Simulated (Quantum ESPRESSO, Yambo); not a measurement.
# InP (F-43m): changed settings of a GW run in Yambo

What do changed inputs do to GW on InP (F-43m)?

Main program and level: Yambo 5.3.0; PBE and many-body steps on it, plane waves.

The database entry behind the starting cell differs from later determinations by our own check (0.1 to 0.3 % short, probably kX units), so it need not match the best structure at ambient conditions.

### 1. The starting structure

Symmetry: F-43m, No. 216, cubic system. Conventional cell: a = 5.861 Å, b = 5.861 Å, c = 5.861 Å, α = 90.00°, β = 90.00°, γ = 90.00°. In has 4 P at 2.54 Å nearest. Nearest to P lie 4 In at 2.54 Å. Farther neighbours are not listed.

Coordinates:

```cif
data_structure
_symmetry_space_group_name_H-M 'F-43m'
_symmetry_Int_Tables_number 216
_cell_length_a 5.8610
_cell_length_b 5.8610
_cell_length_c 5.8610
_cell_angle_alpha 90.000
_cell_angle_beta 90.000
_cell_angle_gamma 90.000
_cell_volume 201.33
loop_
_atom_site_label
_atom_site_type_symbol
_atom_site_symmetry_multiplicity
_atom_site_Wyckoff_symbol
_atom_site_fract_x
_atom_site_fract_y
_atom_site_fract_z
_atom_site_occupancy
In1 In 4 a 0.00000 0.00000 0.00000 1
P1 P 4 d 0.25000 0.25000 0.75000 1
```

The cell and positions come from the Crystallography Open Database and are kept as given unless a step says otherwise.

### 2. Base

This step: Yambo 5.3.0; G0W0 on PBE, plane waves, norm-conserving pseudopotentials.

G0W0 replaces the xc potential by the self-energy, built once from these orbitals. Only a window of levels is corrected, while the sums run over the empty bands that the input names.

File gw2.in:

```
HF_and_locXC
gw0
dyson
ppa
em1d
rim_cut
RandQpts= 1000000
RandGvec= 1 RL
EXXRLvcs= 62 Ry
VXCRLvcs= 248 Ry
Chimod= "HARTREE"
% BndsRnXp
 1 | 140 |
%
NGsBlkXp= 10.5 Ry
% LongDrXp
 1 | 1 | 1 |
%
% GbndRnge
 1 | 140 |
%
DysSolver= "n"
ExtendOut
PPAPntXp= 27.21138 eV
% QPkrange
 1 | 1 | 8 | 11 |
%
```

Started as:

```bash
OMP_NUM_THREADS=1 mpirun -n 4 yambo -F gw2.in -J gw2 -C gw2 > gw2.log
```

Output:

```text
 Yambo, version 5.3.0

 [02] CORE Variables Setup
 =========================

  [... cell, symmetries and grids as in the set-up ...]

  [02.05] Energies & Occupations
  ==============================

  [X] === General ===
  [X] Electronic Temperature                        :  0.000000  0.000000 [eV K]
  [X] Bosonic    Temperature                        :  0.000000  0.000000 [eV K]
  [X] Finite Temperature mode                       : no
  [X] El. density                                   :  0.35762E+24 [cm-3]
  [X] Fermi Level                                   :  7.148157 [eV]

  [X] === Gaps and Widths ===
  [X] Conduction Band Min                           :  0.709393 [eV]
  [X] Valence Band Max                              :  0.000000 [eV]
  [X] Filled Bands                                  :   9
  [X] Empty Bands                                   :    10   332
  [X] Direct Gap                                    :  0.709393 [eV]
  [X] Direct Gap localized at k                     :  1
  [X] Indirect Gap                                  :  0.709393 [eV]
  [X] Indirect Gap between kpts                     :  1  1
  [X] Last valence band width                       :  2.910625 [eV]
  [X] 1st conduction band width                     :  3.585714 [eV]

 [03] Transferred momenta grid and indexing
 ==========================================

 IBZ Q-points                                      :   8
 BZ  Q-points                                      :   64

 K/Q-points units:
 rlu = crystal or reduced units; cc = cartesian coordinates; iku = interal k-units

 Q [1]          [rlu]:  0.000000  0.000000  0.000000
 Q [2]          [rlu]:  0.54193E-16  0.26437E-16  0.25000
 Q [3]          [rlu]: -0.10839E-15 -0.52875E-16 -0.50000
 Q [4]          [rlu]:  0.87374E-19  0.25000      0.25000
 Q [5]          [rlu]:  0.23853E-16  0.25000      0.50000
 Q [6]          [rlu]:  0.44978E-16  0.25000     -0.25000
 Q [7]          [rlu]: -0.17475E-18 -0.50000     -0.50000
 Q [8]          [rlu]:  0.250000 -0.500000 -0.250000

 [04] Coloumb potential Random Integration (RIM)
 ===============================================

  [04.01] RIM initialization
  ==========================

  * Diagonal components only detected *

  8 x (sBL volume)        :  0.091285 [a.u.]
  sBZ random points       :  1000000
  Points outside the sBZ  :   7999624
  RL volume               :  0.730277 [a.u.]
  Integrated volume       :  0.730312 [a.u.]

  [04.02] RIM integrals
  =====================

  Gamma point sphere radius             :  0.081674 [a.u.]
  Points outside the sphere             :   799635
  [Int_sBZ(q=0) 1/q^2]*(Vol_sBZ)^(-1/3) =:  7.763403
                                 should be <:  7.795600

  Summary of Coulomb integrals for non-metallic bands |Q|[au] RIM/Bare

  Q [1] 0.100000E-4 0.995870 * Q [2] 0.245646 1.064378
  Q [4] 0.283648 1.062979 * Q [6] 0.401138 1.025806
  Q [5] 0.470377 1.018843 * Q [3] 0.491292 1.016674
  Q [7] 0.567295 1.013309 * Q [8] 0.634256 1.010147

 [WARNING] [Xp] User bands 1-140 break level degeneracy

 [05] Dipoles
 ============

  [05.01] Setup: observables and procedures
  =========================================

 [06] Dynamic Dielectric Matrix (PPA)
 ====================================

 [WR./gw2//ndb.pp]---------------------------------------------------------------
  Brillouin Zone Q/K grids (IBZ/BZ)                :    8   64    8   64
  RL vectors                                       :   3479 [WF]
  Coulomb cutoff potential                         : none
  Electronic Temperature                           :  0.000000 [K]
  Bosonic    Temperature                           :  0.000000 [K]
  PPA    diel. fun.  energies                      : Perdew, Burke & Ernzerhof(X)+Perdew, Burke & Ernzerhof(C)
  wavefunctions                                    : Perdew, Burke & Ernzerhof(X)+Perdew, Burke & Ernzerhof(C)
  Global Gauge                                     : length
  X matrix size                                    :  181
  X band range                                     :    1  140
  X e/h energy range                               : -1.000000 -1.000000 [eV]
  X Time ordering                                  : R
  X Hxc Kernel                                     : HARTREE
  X Drude frequency                                :  0.000000  0.000000
  X poles                                          :  100.0000 [o/o]
  RL vectors in the sum                            :   3479
  [r,Vnl] included                                 : yes
  Field direction                                  :  0.577350E-5  0.577350E-5  0.577350E-5
  BZ energy Double Grid                            : no
  BZ energy DbGd points                            : 0
  BZ Q point size factor                           : -1.000000
  X Optical Averaged directions                    : none

 [07] Local Exchange-Correlation + Non-Local Fock
 ================================================

 [VXC] Plane waves :  22227
 [EXS] Plane waves :  2837

 QP @ state[ 1 ] K range:  1  1
 QP @ state[ 1 ] b range:   8  11

 [xc] Functional : Perdew, Burke & Ernzerhof(X)+Perdew, Burke & Ernzerhof(C)
 [xc] LIBXC used to calculate xc functional
  PP Number of Atomic Species                      :  2
  NLCC RL compoments                               :  22227
  PP Number of Atomic Species                      :  2
  NLCC RL compoments                               :  22227

 [xc] E_xc :  -9.123540 [Ha]
      E_xc :  -18.24708 [Ry]

  Local XC kind (lXC) : Perdew, Burke & Ernzerhof(X)+Perdew, Burke & Ernzerhof(C)
  Non-Local XC kind (nlXC) : Hartree-Fock

  Corrections @ K [1] :  [eV]
 <8|nlXC|8> = -14.09355 -0.68615E-17 <8|lXC|8> = -12.52831  0.000000
 <9|nlXC|9> = -14.09363 -0.78325E-17 <9|lXC|9> = -12.52831  0.000000
 <10|nlXC|10> = -7.566941  0.14123E-17 <10|lXC|10> = -11.29083  0.000000
 <11|nlXC|11> = -6.418432 -0.16616E-17 <11|lXC|11> = -10.21593  0.000000

 [08] Dyson equation: Newton solver
 ==================================

  [08.01] G0W0 (W PPA)
  ====================

  [  GW  ] Bands range     :    1  140
  [GW/PPA] G damping       :  0.100000 [eV]

  QP @ state[ 1 ] K range:  1  1
  QP @ state[ 1 ] b range:   8  11

   Sc/G bands                                       :    1  140
   Sc/G damping                                     :  0.100000 ev
   Sc bands terminator                              : no
   Sx RL components                                 :  2837

   QP @ state[ 1 ] K range                          :  1  1
   QP @ state[ 1 ] b range                          :   8  11
   GF energies kind                                 : Perdew, Burke & Ernzerhof(X)+Perdew, Burke & Ernzerhof(C)
   GF WF`s kind                                     : Perdew, Burke & Ernzerhof(X)+Perdew, Burke & Ernzerhof(C)
   Xs energies kind                                 : Perdew, Burke & Ernzerhof(X)+Perdew, Burke & Ernzerhof(C)
   Xs WF`s kind                                     : Perdew, Burke & Ernzerhof(X)+Perdew, Burke & Ernzerhof(C)

 [11] Game Over & Game summary
```

It took 52 s on 4 MPI ranks of Arm Neoverse V1, shared host; peak memory 1.4 GiB; 3.4 min of CPU time.

Numbers from this step:

```
G0W0 gap on the points computed              : 1.053 eV
starting gap on the mesh                     : 0.7094 eV
k of the valence top                         : 0, 0, 0
k of the conduction bottom                   : 0, 0, 0
least direct G0W0 gap on the computed points : 1.053 eV
Z at the valence top                         : 0.7821
Z at the conduction bottom                   : 0.7939
```

The gap on the mesh goes from 0.71 eV to 1.05 eV, a correction of +0.34 eV.

### 3. Exchange cutoff

File gw6.in:

```
HF_and_locXC
gw0
dyson
ppa
em1d
rim_cut
RandQpts= 1000000
RandGvec= 1 RL
EXXRLvcs= 6 Ry
VXCRLvcs= 248 Ry
Chimod= "HARTREE"
% BndsRnXp
 1 | 140 |
%
NGsBlkXp= 10.5 Ry
% LongDrXp
 1 | 1 | 1 |
%
% GbndRnge
 1 | 140 |
%
DysSolver= "n"
ExtendOut
PPAPntXp= 27.21138 eV
% QPkrange
 1 | 1 | 8 | 11 |
%
```

Started as:

```bash
OMP_NUM_THREADS=1 mpirun -n 4 yambo -F gw6.in -J gw6,gw2_W -C gw6 > gw6.log
```

Output:

```text
 Yambo, version 5.3.0

 [02] CORE Variables Setup
 =========================

  [... cell, symmetries and grids as in the set-up ...]

  [02.05] Energies & Occupations
  ==============================

  [X] === General ===
  [X] Electronic Temperature                        :  0.000000  0.000000 [eV K]
  [X] Bosonic    Temperature                        :  0.000000  0.000000 [eV K]
  [X] Finite Temperature mode                       : no
  [X] El. density                                   :  0.35762E+24 [cm-3]
  [X] Fermi Level                                   :  7.148157 [eV]

  [X] === Gaps and Widths ===
  [X] Conduction Band Min                           :  0.709393 [eV]
  [X] Valence Band Max                              :  0.000000 [eV]
  [X] Filled Bands                                  :   9
  [X] Empty Bands                                   :    10   332
  [X] Direct Gap                                    :  0.709393 [eV]
  [X] Direct Gap localized at k                     :  1
  [X] Indirect Gap                                  :  0.709393 [eV]
  [X] Indirect Gap between kpts                     :  1  1
  [X] Last valence band width                       :  2.910625 [eV]
  [X] 1st conduction band width                     :  3.585714 [eV]

 [03] Transferred momenta grid and indexing
 ==========================================

 IBZ Q-points                                      :   8
 BZ  Q-points                                      :   64

 K/Q-points units:
 rlu = crystal or reduced units; cc = cartesian coordinates; iku = interal k-units

 Q [1]          [rlu]:  0.000000  0.000000  0.000000
 Q [2]          [rlu]:  0.54193E-16  0.26437E-16  0.25000
 Q [3]          [rlu]: -0.10839E-15 -0.52875E-16 -0.50000
[...]
Q [7]          [rlu]: -0.17475E-18 -0.50000     -0.50000
 Q [8]          [rlu]:  0.250000 -0.500000 -0.250000

 [04] Coloumb potential Random Integration (RIM)
 ===============================================

 Summary of Coulomb integrals for non-metallic bands |Q|[au] RIM/Bare

 Q [1] 0.100000E-4 0.995870 * Q [2] 0.245646 1.064378
 Q [4] 0.283648 1.062979 * Q [6] 0.401138 1.025806
 Q [5] 0.470377 1.018843 * Q [3] 0.491292 1.016674
 Q [7] 0.567295 1.013309 * Q [8] 0.634256 1.010147

 [WARNING] [Xp] User bands 1-140 break level degeneracy

 [05] Dipoles
 ============

  [05.01] Setup: observables and procedures
  =========================================

 [06] Dynamic Dielectric Matrix (PPA)
 ====================================

   Sc/G bands                                       :    1  140
   Sc/G damping                                     :  0.100000 ev
   Sc bands terminator                              : no
   Sx RL components                                 :   89

   QP @ state[ 1 ] K range                          :  1  1
   QP @ state[ 1 ] b range                          :   8  11
   GF energies kind                                 : Perdew, Burke & Ernzerhof(X)+Perdew, Burke & Ernzerhof(C)
   GF WF`s kind                                     : Perdew, Burke & Ernzerhof(X)+Perdew, Burke & Ernzerhof(C)
   Xs energies kind                                 : Perdew, Burke & Ernzerhof(X)+Perdew, Burke & Ernzerhof(C)
   Xs WF`s kind                                     : Perdew, Burke & Ernzerhof(X)+Perdew, Burke & Ernzerhof(C)

 [11] Game Over & Game summary
```

Elapsed: 13 s, on 4 MPI ranks; peak memory 1.3 GiB.

This step gave:

| Item | Value |
| --- | --- |
| G0W0 gap on the points computed | 1.086 eV |
| starting gap on the mesh | 0.7094 eV |
| k of the valence top | 0, 0, 0 |
| k of the conduction bottom | 0, 0, 0 |
| least direct G0W0 gap on the computed points | 1.086 eV |
| Z at the valence top | 0.7821 |
| Z at the conduction bottom | 0.7939 |

[end of part 1 of 2]

[Paths, hosts, dates, memory and timing lines, banners, echoed tables and standing remarks are left out of the program output.]

[Logs are printed without paths, hosts, clocks, repeated set-up lines and the standing remarks that a program may print on its own settings, such as how far it seeks lower states.]

[Runs of the session that timed out or met a known fault of the program may be left out.]

[Hosts, paths, dates, database ids (printed as entryN), source tags and the programs' standing remarks are cut or masked in the printed files.]

[This study's Quantum ESPRESSO runs used version 7.5.]
